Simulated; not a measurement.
Consider PbSe (Clausthalite), space group Fm-3m.

Symmetry: Fm-3m, No. 225, cubic system. Conventional cell: a = 6.202 Å, b = 6.202 Å, c = 6.202 Å, α = 90.00°, β = 90.00°, γ = 90.00°. Nearest to Pb lie 6 Se at 3.10 Å. Nearest to Se lie 6 Pb at 3.10 Å. Farther neighbours and most contacts between anions are not listed.

```
Pb Se
1.0
     0.00000    3.10093    3.10093
     3.10093    0.00000    3.10093
     3.10093    3.10093    0.00000
Pb Se
1 1
Cartesian
  0.0000 0.0000 0.0000
  3.1009 3.1009 3.1009
```

Method: DFT, PBE, plane-wave PAW, default files, scalar-relativistic, independent-particle optical response without local fields. Settings: response mesh 6×6×6, line width 0.1 eV, cutoff 420 eV, Gaussian occupations, smearing width 0.02 eV. The atoms keep their fractional positions in the strained cell; they aren't relaxed. Excitons and phonon-assisted transitions are missing, and so are local fields; PBE gaps are as a rule too small, which pulls the onset down and ε∞ up, while the missing spin-orbit coupling works the other way with such heavy atoms.

**Question.** Predict the Im ε against photon energy.

Light drives vertical transitions, so the absorption sets in only above the least direct gap, 0.41 eV, apart from the broadening. The Im ε, any direction has its highest peak at 2.5 eV. It passes 3 % of its top at 0.75 eV.

Table of Im ε, any direction by photon energy; read off at these points:

photon energy (eV), Im ε, any direction and a bar:
```
      0.0        0.0 
      0.5        0.8 
      1.0        3.2 ##
      1.5        9.4 #####
      2.0       24.2 ##############
      2.5       53.0 ##############################
      3.0       22.2 #############
      3.5       13.8 ########
      4.0        7.4 ####
      4.5        4.5 ###
      5.0        3.1 ##
      5.5        2.7 ##
      6.0        2.2 #
      6.5        2.5 #
      7.0        3.0 ##
      7.5        3.7 ##
      8.0        3.9 ##
      8.5        2.7 ##
      9.0        2.2 #
      9.5        2.2 #
     10.0        2.0 #
     10.5        1.7 #
     11.0        1.6 #
     11.5        1.4 #
     12.0        1.2 #
     12.5        0.9 #
     13.0        0.8 
     13.5        0.5 
     14.0        0.4
```

Wall times in the study that this comes from, which may hold more runs than are used here (PBE, PbSe, 2 atoms, k-mesh 7×7×7, cutoff 420 eV), all on 4 threads of Intel Xeon Platinum 8259CL at 2.50GHz (Skylake/Cascade Lake), shared host:

| run | dense mesh | runs | wall time |
| --- | --- | --- | --- |
| SCF and bands | – | 1 | 0.99 s |
| SCF and optical response | 6×6×6 | 12 | 4 to 21 s each |

[Logs are printed without paths, hosts, clocks, repeated set-up lines and the standing remarks that a program may print on its own settings, such as how far it seeks lower states.]

[Hosts, paths, dates, database ids (printed as entryN), source tags and the programs' standing remarks are cut or masked in the printed files.]
